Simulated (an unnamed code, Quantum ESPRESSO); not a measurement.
**TlCl: band edges in two programs**

Aim: do two plane-wave programs agree on the gap, masses and deformation potentials of TlCl?

Method: DFT LDA, scalar-relativistic, plane waves, PseudoDojo norm-conserving pseudopotentials, in Quantum ESPRESSO 7.5 and the unnamed code.

## 1. The starting structure

Symmetry: Fm-3m, No. 225, cubic system. The conventional cell has a = 6.194 Å, b = 6.194 Å, c = 6.194 Å, α = 90.00°, β = 90.00°, γ = 90.00°. Nearest to Tl lie 6 Cl at 3.10 Å. Cl has 6 Tl at 3.10 Å nearest. Farther neighbours and most contacts between anions are not listed.

Coordinates:

```cif
data_structure
_symmetry_space_group_name_H-M 'Fm-3m'
_symmetry_Int_Tables_number 225
_cell_length_a 6.1938
_cell_length_b 6.1938
_cell_length_c 6.1938
_cell_angle_alpha 90.000
_cell_angle_beta 90.000
_cell_angle_gamma 90.000
_cell_volume 237.62
loop_
_atom_site_label
_atom_site_type_symbol
_atom_site_symmetry_multiplicity
_atom_site_Wyckoff_symbol
_atom_site_fract_x
_atom_site_fract_y
_atom_site_fract_z
_atom_site_occupancy
Tl1 Tl 4 a 0.00000 0.00000 0.00000 1
Cl1 Cl 4 b 0.50000 0.00000 0.00000 1
```

## 2. Ground state, Quantum ESPRESSO

The self-consistent density of the unstrained cell, on which its band runs build.

Input file scf.in:

```
 &control
    calculation='scf',
    prefix='x',
    outdir='./tmp',
    pseudo_dir='./pseudo',
    tprnfor=.true.,
    tstress=.true.,
 /
 &system
    ibrav=0,
    nat=2,
    ntyp=2,
    ecutwfc=62.0,
    occupations='fixed',
    nbnd=12,
 /
 &electrons
    conv_thr=1.0d-12,
    mixing_beta=0.7,
    electron_maxstep=100,
 /
ATOMIC_SPECIES
 Tl    204.3800  Tl.upf
 Cl     35.4500  Cl.upf
CELL_PARAMETERS angstrom
     0.000000000    3.096905610    3.096905610
     3.096905610    0.000000000    3.096905610
     3.096905610    3.096905610    0.000000000
ATOMIC_POSITIONS crystal
 Tl     0.000000000   0.000000000   0.000000000
 Cl     0.500000000   0.500000000   0.500000000
K_POINTS automatic
 6 6 6 0 0 0
```

The run is started by

```
$ OMP_NUM_THREADS=1 mpirun -n 4 pw.x -nk 4 -in scf.in > scf.out
```

Output:

```text
Program PWSCF v.7.5

     This program is part of the open-source Quantum ESPRESSO suite
     for quantum simulation of materials; please cite
         "P. Giannozzi et al., J. Phys.:Condens. Matter 21 395502 (2009);
         "P. Giannozzi et al., J. Phys.:Condens. Matter 29 465901 (2017);
         "P. Giannozzi et al., J. Chem. Phys. 152 154105 (2020);
     in publications or presentations arising from this work. More details at

     Message from routine setup:
     using ibrav=0 with symmetry is DISCOURAGED, use correct ibrav instead

     G-vector sticks info
     --------------------
     sticks:   dense  smooth     PW     G-vecs:    dense   smooth      PW
     Sum        1159    1159    349                26469    26469    4279

     Using Slab Decomposition

     bravais-lattice index     =            0
     lattice parameter (alat)  =       8.2764  a.u.
     unit-cell volume          =     400.8764 (a.u.)^3
     number of atoms/cell      =            2
     number of atomic types    =            2
     number of electrons       =        20.00
     number of Kohn-Sham states=           12
     kinetic-energy cutoff     =      62.0000  Ry
     charge density cutoff     =     248.0000  Ry
     scf convergence threshold =      1.0E-12
     mixing beta               =       0.7000
     number of iterations used =            8  plain     mixing
     Exchange-correlation= SLA  PW   NOGX NOGC
                           (   1   4   0   0   0   0   0)

     celldm(1)=   8.276407  celldm(2)=   0.000000  celldm(3)=   0.000000
     celldm(4)=   0.000000  celldm(5)=   0.000000  celldm(6)=   0.000000

     crystal axes: (cart. coord. in units of alat)
               a(1) = (   0.000000   0.707107   0.707107 )
               a(2) = (   0.707107   0.000000   0.707107 )
               a(3) = (   0.707107   0.707107   0.000000 )

     reciprocal axes: (cart. coord. in units 2 pi/alat)
               b(1) = ( -0.707107  0.707107  0.707107 )
               b(2) = (  0.707107 -0.707107  0.707107 )
               b(3) = (  0.707107  0.707107 -0.707107 )

     PseudoPot. # 1 for Tl read from file:
     ./pseudo/Tl.upf
     Pseudo is Norm-conserving + core correction, Zval = 13.0
     Using radial grid of 1936 points,  6 beta functions with:
                l(1) =   0
                l(2) =   0
                l(3) =   1
                l(4) =   1
                l(5) =   2
                l(6) =   2

     PseudoPot. # 2 for Cl read from file:
     ./pseudo/Cl.upf
     Pseudo is Norm-conserving + core correction, Zval =  7.0
     Using radial grid of 1016 points,  6 beta functions with:
                l(1) =   0
                l(2) =   0
                l(3) =   1
                l(4) =   1
                l(5) =   2
                l(6) =   2

     atomic species   valence    mass     pseudopotential
     Tl               13.00   204.38000     Tl( 1.00)
     Cl                7.00    35.45000     Cl( 1.00)

     48 Sym. Ops., with inversion, found

   Cartesian axes

     site n.     atom                  positions (alat units)
         1        Tl     tau(   1) = (   0.0000000   0.0000000   0.0000000  )
         2        Cl     tau(   2) = (   0.7071068   0.7071068   0.7071068  )

     number of k points=    16
                       cart. coord. in units 2pi/alat
        k(    1) = (   0.0000000   0.0000000   0.0000000), wk =   0.0092593
        k(    2) = (   0.1178511   0.1178511  -0.1178511), wk =   0.0740741
        k(    3) = (   0.2357023   0.2357023  -0.2357023), wk =   0.0740741
        k(    4) = (  -0.3535534  -0.3535534   0.3535534), wk =   0.0370370
        k(    5) = (   0.2357023   0.0000000  -0.0000000), wk =   0.0555556
        k(    6) = (   0.3535534   0.1178511  -0.1178511), wk =   0.2222222
        k(    7) = (  -0.2357023  -0.4714045   0.4714045), wk =   0.2222222
        k(    8) = (  -0.1178511  -0.3535534   0.3535534), wk =   0.2222222
        k(    9) = (   0.0000000  -0.2357023   0.2357023), wk =   0.1111111
        k(   10) = (   0.4714045   0.0000000  -0.0000000), wk =   0.0555556
        k(   11) = (  -0.1178511  -0.5892557   0.5892557), wk =   0.2222222
        k(   12) = (  -0.0000000  -0.4714045   0.4714045), wk =   0.1111111
        k(   13) = (  -0.7071068   0.0000000   0.0000000), wk =   0.0277778
        k(   14) = (  -0.2357023  -0.4714045   0.7071068), wk =   0.2222222
        k(   15) = (  -0.1178511  -0.3535534   0.5892557), wk =   0.2222222
        k(   16) = (  -0.7071068   0.2357023   0.0000000), wk =   0.1111111

     Dense  grid:    26469 G-vectors     FFT dimensions: (  45,  45,  45)

     Initial potential from superposition of free atoms

     starting charge      19.9964, renormalised to      20.0000
     Starting wfcs are   13 randomized atomic wfcs

     per-process dynamical memory:    21.6 Mb

     Self-consistent Calculation

     iteration #  1     ecut=    62.00 Ry     beta= 0.70
     Davidson diagonalization with overlap
     ethr =  1.00E-02,  avg # of iterations =  2.7

     Threshold (ethr) on eigenvalues was too large:
     Diagonalizing with lowered threshold

     Davidson diagonalization with overlap
     ethr =  3.14E-04,  avg # of iterations =  3.2

     total energy              =    -154.25384842 Ry
     estimated scf accuracy    <       0.05983534 Ry

     iteration #  2     ecut=    62.00 Ry     beta= 0.70
     Davidson diagonalization with overlap
     ethr =  2.99E-04,  avg # of iterations =  2.7

     total energy              =    -154.27146356 Ry
     estimated scf accuracy    <       0.03765398 Ry

     iteration #  3     ecut=    62.00 Ry     beta= 0.70
     Davidson diagonalization with overlap
     ethr =  1.88E-04,  avg # of iterations =  2.0

     total energy              =    -154.27928999 Ry
     estimated scf accuracy    <       0.00020268 Ry

     iteration #  4     ecut=    62.00 Ry     beta= 0.70
     Davidson diagonalization with overlap
     ethr =  1.01E-06,  avg # of iterations =  4.8

     total energy              =    -154.27936724 Ry
     estimated scf accuracy    <       0.00003751 Ry

     iteration #  5     ecut=    62.00 Ry     beta= 0.70
     Davidson diagonalization with overlap
     ethr =  1.88E-07,  avg # of iterations =  1.7

     total energy              =    -154.27935962 Ry
     estimated scf accuracy    <       0.00001358 Ry

     iteration #  6     ecut=    62.00 Ry     beta= 0.70
     Davidson diagonalization with overlap
     ethr =  6.79E-08,  avg # of iterations =  2.2

     total energy              =    -154.27936471 Ry
     estimated scf accuracy    <       0.00000356 Ry

     iteration #  7     ecut=    62.00 Ry     beta= 0.70
     Davidson diagonalization with overlap
     ethr =  1.78E-08,  avg # of iterations =  2.0

     total energy              =    -154.27936544 Ry
     estimated scf accuracy    <          7.0E-09 Ry

     iteration #  8     ecut=    62.00 Ry     beta= 0.70
     Davidson diagonalization with overlap
     ethr =  3.50E-11,  avg # of iterations =  5.2

     total energy              =    -154.27936546 Ry
     estimated scf accuracy    <          9.6E-10 Ry

     iteration #  9     ecut=    62.00 Ry     beta= 0.70
     Davidson diagonalization with overlap
     ethr =  4.80E-12,  avg # of iterations =  2.0

     total energy              =    -154.27936546 Ry
     estimated scf accuracy    <          1.9E-10 Ry

     iteration # 10     ecut=    62.00 Ry     beta= 0.70
     Davidson diagonalization with overlap
     ethr =  9.62E-13,  avg # of iterations =  2.1

     total energy              =    -154.27936546 Ry
     estimated scf accuracy    <          3.4E-12 Ry

     iteration # 11     ecut=    62.00 Ry     beta= 0.70
     Davidson diagonalization with overlap
     ethr =  1.00E-13,  avg # of iterations =  2.4

     End of self-consistent calculation

          k = 0.0000 0.0000 0.0000 (  3287 PWs)   bands (ev):

    -9.4031  -4.8710  -4.8710  -4.8710  -4.8553  -4.8553   0.6568   2.6670
     2.6670   2.6670  12.1061  12.1061

          k = 0.1179 0.1179-0.1179 (  3317 PWs)   bands (ev):

    -9.3403  -4.8774  -4.8774  -4.8725  -4.8511  -4.8511   0.1500   2.7267
     2.7267   3.3175  10.0844  11.0951

          k = 0.2357 0.2357-0.2357 (  3305 PWs)   bands (ev):

    -9.2089  -4.9133  -4.9133  -4.8799  -4.8191  -4.8191  -0.5097   2.8551
     2.8551   4.4075   7.9203   9.9031

          k =-0.3536-0.3536 0.3536 (  3316 PWs)   bands (ev):

    -9.1400  -4.9314  -4.9314  -4.8862  -4.8027  -4.8027  -0.7662   2.9247
     2.9247   5.1217   6.8515   9.4447

          k = 0.2357 0.0000-0.0000 (  3315 PWs)   bands (ev):

    -9.3265  -4.8815  -4.8811  -4.8509  -4.8509  -4.8460   0.1756   2.5355
     2.5355   3.6019   9.4849  11.3926

          k = 0.3536 0.1179-0.1179 (  3312 PWs)   bands (ev):

    -9.2336  -4.8868  -4.8784  -4.8702  -4.8269  -4.8133  -0.2069   2.5162
     2.5609   3.9987   8.4133  10.2483

          k =-0.2357-0.4714 0.4714 (  3293 PWs)   bands (ev):

    -9.1518  -4.9026  -4.8887  -4.8677  -4.8022  -4.7990  -0.5143   2.4512
     2.6908   4.3809   7.7185   9.7008

          k =-0.1179-0.3536 0.3536 (  3300 PWs)   bands (ev):

    -9.1662  -4.9155  -4.8899  -4.8654  -4.8176  -4.7942  -0.4840   2.2575
     2.8968   4.6170   7.5950   9.6676

          k = 0.0000-0.2357 0.2357 (  3309 PWs)   bands (ev):

    -9.2616  -4.8999  -4.8829  -4.8714  -4.8467  -4.8161  -0.1858   2.3716
     2.9129   4.0684   8.6809  10.1730

          k = 0.4714 0.0000-0.0000 (  3315 PWs)   bands (ev):

    -9.2160  -4.9025  -4.8275  -4.8064  -4.8064  -4.7952   0.1321   2.2438
     2.2438   3.0527   9.0177  11.2221

          k =-0.1179-0.5893 0.5893 (  3302 PWs)   bands (ev):

    -9.1745  -4.8973  -4.8447  -4.8034  -4.7898  -4.7298   0.2038   1.7152
     2.2754   3.0088   9.3721  10.1004

          k =-0.0000-0.4714 0.4714 (  3298 PWs)   bands (ev):

    -9.1493  -4.8827  -4.8787  -4.8285  -4.8021  -4.7491  -0.1040   1.5765
     2.5879   3.9037   8.4704   9.8497

          k =-0.7071 0.0000 0.0000 (  3306 PWs)   bands (ev):

    -9.1855  -4.9130  -4.8183  -4.7818  -4.7818  -4.6684   1.1159   1.1670
     2.0870   2.0870   9.9858  11.3670

          k =-0.2357-0.4714 0.7071 (  3301 PWs)   bands (ev):

    -9.1774  -4.8796  -4.8779  -4.8462  -4.8070  -4.7772  -0.1781   2.0223
     2.4805   3.9418   8.4468  10.0839

          k =-0.1179-0.3536 0.5893 (  3308 PWs)   bands (ev):

    -9.1493  -4.8904  -4.8539  -4.8534  -4.7930  -4.7504  -0.1237   1.8697
     2.1712   4.0798   8.4469   9.8686

          k =-0.7071 0.2357 0.0000 (  3306 PWs)   bands (ev):

    -9.1608  -4.8838  -4.8585  -4.8184  -4.7817  -4.6983   0.4406   1.3545
     1.8405   3.5010   9.6914   9.9017

     highest occupied, lowest unoccupied level (ev):     5.1217    6.8515

!    total energy              =    -154.27936546 Ry
     estimated scf accuracy    <          6.1E-13 Ry

     The total energy is the sum of the following terms:
     one-electron contribution =     -35.23154313 Ry
     hartree contribution      =      30.07045075 Ry
     xc contribution           =     -46.77982376 Ry
     ewald contribution        =    -102.33844932 Ry

     convergence has been achieved in  11 iterations

     Forces acting on atoms (cartesian axes, Ry/au):

     atom    1 type  1   force =     0.00000000    0.00000000   -0.00000000
     atom    2 type  2   force =     0.00000000    0.00000000   -0.00000000

     Total force =     0.000000     Total SCF correction =     0.000000

     Computing stress (Cartesian axis) and pressure

          total   stress  (Ry/bohr**3)                   (kbar)     P=       -0.16
  -0.00000106  -0.00000000  -0.00000000           -0.16       -0.00       -0.00
  -0.00000000  -0.00000106   0.00000000           -0.00       -0.16        0.00
  -0.00000000  -0.00000000  -0.00000106           -0.00       -0.00       -0.16

     Writing all to output data dir ./tmp/x.save/ :
     XML data file, charge density, pseudopotentials, collected wavefunctions

   JOB DONE.
```

It took 4.1 s on 4 MPI ranks of Arm Neoverse V2, shared host; peak memory 0.08 GiB.

This step gave:

* free energy: -2099.0777 eV
* energy per atom: -1049.5389 eV
* volume per atom: 29.70 Å³
* pressure: -0.016 GPa
* gap on the ground-state mesh: 1.730 eV

At this level the gap is 1.73 eV on the k-mesh of the self-consistent run, which can miss the band edges.

(Part 1 of 4 ends here.)

[Launcher and loader lines and one remark on files are left out of these logs.]

[Logs are printed without paths, hosts, clocks, repeated set-up lines and the standing remarks that a program may print on its own settings, such as how far it seeks lower states.]

[Hosts, paths, dates, database ids (printed as entryN), source tags and the programs' standing remarks are cut or masked in the printed files.]
